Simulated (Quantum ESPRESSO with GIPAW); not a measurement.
**Na6S2ClO8F (Sulphohalite): NMR parameters from first principles**

Aim: the magnetic shielding of every site in Na6S2ClO8F (Sulphohalite).

Program: Quantum ESPRESSO with GIPAW 8.0dev (patched build). Level of theory: DFT, PBEsol, plane-wave PAW (pslibrary 1.0.0 recipes), scalar-relativistic, GIPAW; a patched development version of the program. Results are calculated unless marked as measured.

### Step 1. Starting point

The structure is cubic, space group Fm-3m (No. 225). Conventional cell: a = 10.080 Å, b = 10.080 Å, c = 10.080 Å, α = 90.00°, β = 90.00°, γ = 90.00°. Nearest to Cl lie 6 Na at 2.80 Å. S has 4 O at 1.50 Å nearest. Nearest to Na lie 1 F at 2.24 Å and 4 O at 2.42 Å and 1 Cl at 2.80 Å. Nearest to F lie 6 Na at 2.24 Å. O has 1 S at 1.50 Å and 3 Na at 2.42 Å nearest. Farther neighbours and most contacts between anions are not listed.

The cell is an entry of the Crystallography Open Database; it need not be the form that is stable at ambient conditions.

This structure had its atoms relaxed beforehand (DFT, PBEsol, plane-wave PAW (pslibrary 1.0.0 recipes), Quantum ESPRESSO with GIPAW), starting from the database entry, since shieldings follow bond lengths closely.

### Step 2. Ground state

The shielding is a linear response of the occupied states, which this run provides. It is converged far beyond what an energy needs, since the response uses the wavefunctions themselves. No empty states are asked for: the response is solved without them. The mesh has a spacing of 0.36 Å⁻¹ at most. The PAW files were made with ld1.x from the pslibrary 1.0.0 recipes, with GIPAW reconstruction switched on (the recipe of F slightly mended, as the packaged one fails to give a sound file).

run_scf.py

```python
from ase import Atoms
from ase.calculators.espresso import Espresso, EspressoProfile

atoms = Atoms(
    ['Cl', 'S', 'S', 'Na', 'Na', 'Na', 'Na', 'Na', 'Na', 'F', 'O', 'O', 'O', 'O', 'O', 'O', 'O', 'O'],
    cell=[
        [0.00000000, 5.04000000, 5.04000000],
        [5.04000000, 0.00000000, 5.04000000],
        [5.04000000, 5.04000000, 0.00000000],
    ],
    scaled_positions=[
        [0.50000000, 0.50000000, 0.50000000],
        [0.75000000, 0.75000000, 0.75000000],
        [0.25000000, 0.25000000, 0.25000000],
        [0.77738101, 0.77738101, 0.22261899],
        [0.22261899, 0.22261899, 0.77738101],
        [0.77738101, 0.22261899, 0.77738101],
        [0.22261899, 0.77738101, 0.77738101],
        [0.22261899, 0.77738101, 0.22261899],
        [0.77738101, 0.22261899, 0.22261899],
        [0.00000000, -0.00000000, -0.00000000],
        [0.83567593, 0.83567593, 0.49297220],
        [0.16432407, 0.50702780, 0.16432407],
        [0.83567593, 0.83567593, 0.83567593],
        [0.50702780, 0.16432407, 0.16432407],
        [0.83567593, 0.49297220, 0.83567593],
        [0.16432407, 0.16432407, 0.50702780],
        [0.49297220, 0.83567593, 0.83567593],
        [0.16432407, 0.16432407, 0.16432407],
    ],
    pbc=True,
)
atoms.calc = Espresso(
    profile=EspressoProfile(command='mpirun -np 4 pw.x -nk 4', pseudo_dir='./'),
    pseudopotentials={
        'Cl': 'Cl.pbesol-n-kjpaw_psl.1.0.0-gipaw.UPF',
        'S': 'S.pbesol-n-kjpaw_psl.1.0.0-gipaw.UPF',
        'Na': 'Na.pbesol-spn-kjpaw_psl.1.0.0-gipaw.UPF',
        'F': 'F.pbesol-n-kjpaw_psl.1.0.0-gipaw.UPF',
        'O': 'O.pbesol-n-kjpaw_psl.1.0.0-gipaw.UPF',
    },
    input_data={
        'control': {'calculation': 'scf', 'prefix': 'x', 'outdir': './tmp/'},
        'system': {'ecutwfc': 75, 'ecutrho': 450, 'nbnd': 64},
        'electrons': {'conv_thr': 1.0e-10, 'mixing_beta': 0.7, 'electron_maxstep': 100},
    },
    kpts=(3, 3, 3),
    koffset=(0, 0, 0),
)
print('energy', atoms.get_potential_energy(), 'eV')
```

ASE writes espresso.pwi from it and starts pw.x, whose log goes to espresso.pwo.

Started as:

```
$ python run_scf.py
```

Log:

```text
Warning: card &CELL ignored
Warning: card &FCP ignored
Warning: card &RISM ignored

     using ibrav=0 with symmetry is DISCOURAGED, use correct ibrav instead

     bravais-lattice index     =            0
     lattice parameter (alat)  =      13.4693  a.u.
     unit-cell volume          =    1727.8984 (a.u.)^3
     number of atoms/cell      =           18
     number of atomic types    =            5
     number of electrons       =       128.00
     number of Kohn-Sham states=           64
     kinetic-energy cutoff     =      75.0000  Ry
     charge density cutoff     =     450.0000  Ry
     scf convergence threshold =      1.0E-10
     mixing beta               =       0.7000
     number of iterations used =            8  plain     mixing
     Exchange-correlation= SLA-PW-PSX-PSC
                           (   1   4  10   8   0   0   0)
[...]
Cl                7.00    35.45000     Cl( 1.00)
     S                 6.00    32.06000     S ( 1.00)
     Na                9.00    22.98977     Na( 1.00)
     F                 7.00    18.99840     F ( 1.00)
     O                 6.00    15.99900     O ( 1.00)

     48 Sym. Ops., with inversion, found
[...]
number of k points=     4
[...]
Dense  grid:   278361 G-vectors     FFT dimensions: (  96,  96,  96)

     Smooth grid:   151669 G-vectors     FFT dimensions: (  75,  75,  75)

     Initial potential from superposition of free atoms

     starting charge     127.9613, renormalised to     128.0000
     Starting wfcs are   78 randomized atomic wfcs

     Self-consistent Calculation

     iteration #  1     ecut=    75.00 Ry     beta= 0.70
     Davidson diagonalization with overlap
     ethr =  1.00E-02,  avg # of iterations =  2.0

     total energy              =   -1244.78546741 Ry
     estimated scf accuracy    <       4.63521802 Ry

     iteration #  2     ecut=    75.00 Ry     beta= 0.70
     Davidson diagonalization with overlap
     ethr =  3.62E-03,  avg # of iterations =  6.2

     total energy              =   -1247.22609858 Ry
     estimated scf accuracy    <       5.90777713 Ry

     iteration #  3     ecut=    75.00 Ry     beta= 0.70
     Davidson diagonalization with overlap
     ethr =  3.62E-03,  avg # of iterations =  2.0

     total energy              =   -1247.13810384 Ry
     estimated scf accuracy    <       1.48705828 Ry

[...]
total energy              =   -1247.99311848 Ry
[...]
iteration # 24     ecut=    75.00 Ry     beta= 0.70
     Davidson diagonalization with overlap
     ethr =  8.81E-13,  avg # of iterations =  2.0

     total energy              =   -1247.99311848 Ry
     estimated scf accuracy    <          2.7E-10 Ry

     iteration # 25     ecut=    75.00 Ry     beta= 0.70
     Davidson diagonalization with overlap
     ethr =  2.12E-13,  avg # of iterations =  6.2

     End of self-consistent calculation
     [one-electron energies left out]

!    total energy              =   -1247.99311848 Ry
     total all-electron energy =     -5861.101749 Ry
     estimated scf accuracy    <          3.2E-11 Ry

     The total energy is the sum of the following terms:
     one-electron contribution =    -638.60904867 Ry
     hartree contribution      =     380.60101483 Ry
     xc contribution           =    -177.13631805 Ry
     ewald contribution        =    -509.46105847 Ry
     one-center paw contrib.   =    -303.38770812 Ry

     convergence has been achieved in  25 iterations
[...]
JOB DONE.
```

The job ended after 3.3 min (4 MPI ranks of Arm Neoverse V1, shared host; peak memory 2 GiB).

It converged in 25 cycles to an estimated accuracy of 3e-11 Ry, on 4 irreducible k-points.

(Continued in part 2 of 2.)

[Banner, clock, file and message-heading lines were taken out of the pw.x and gipaw.x logs.]

[Logs are printed without paths, hosts, clocks, repeated set-up lines and the standing remarks that a program may print on its own settings, such as how far it seeks lower states.]

[Hosts, paths, dates, database ids (printed as entryN), source tags and the programs' standing remarks are cut or masked in the printed files.]

[Where no reference line passes its bar on scatter, no shift is given, so a measured shift of this compound may stand uncompared.]
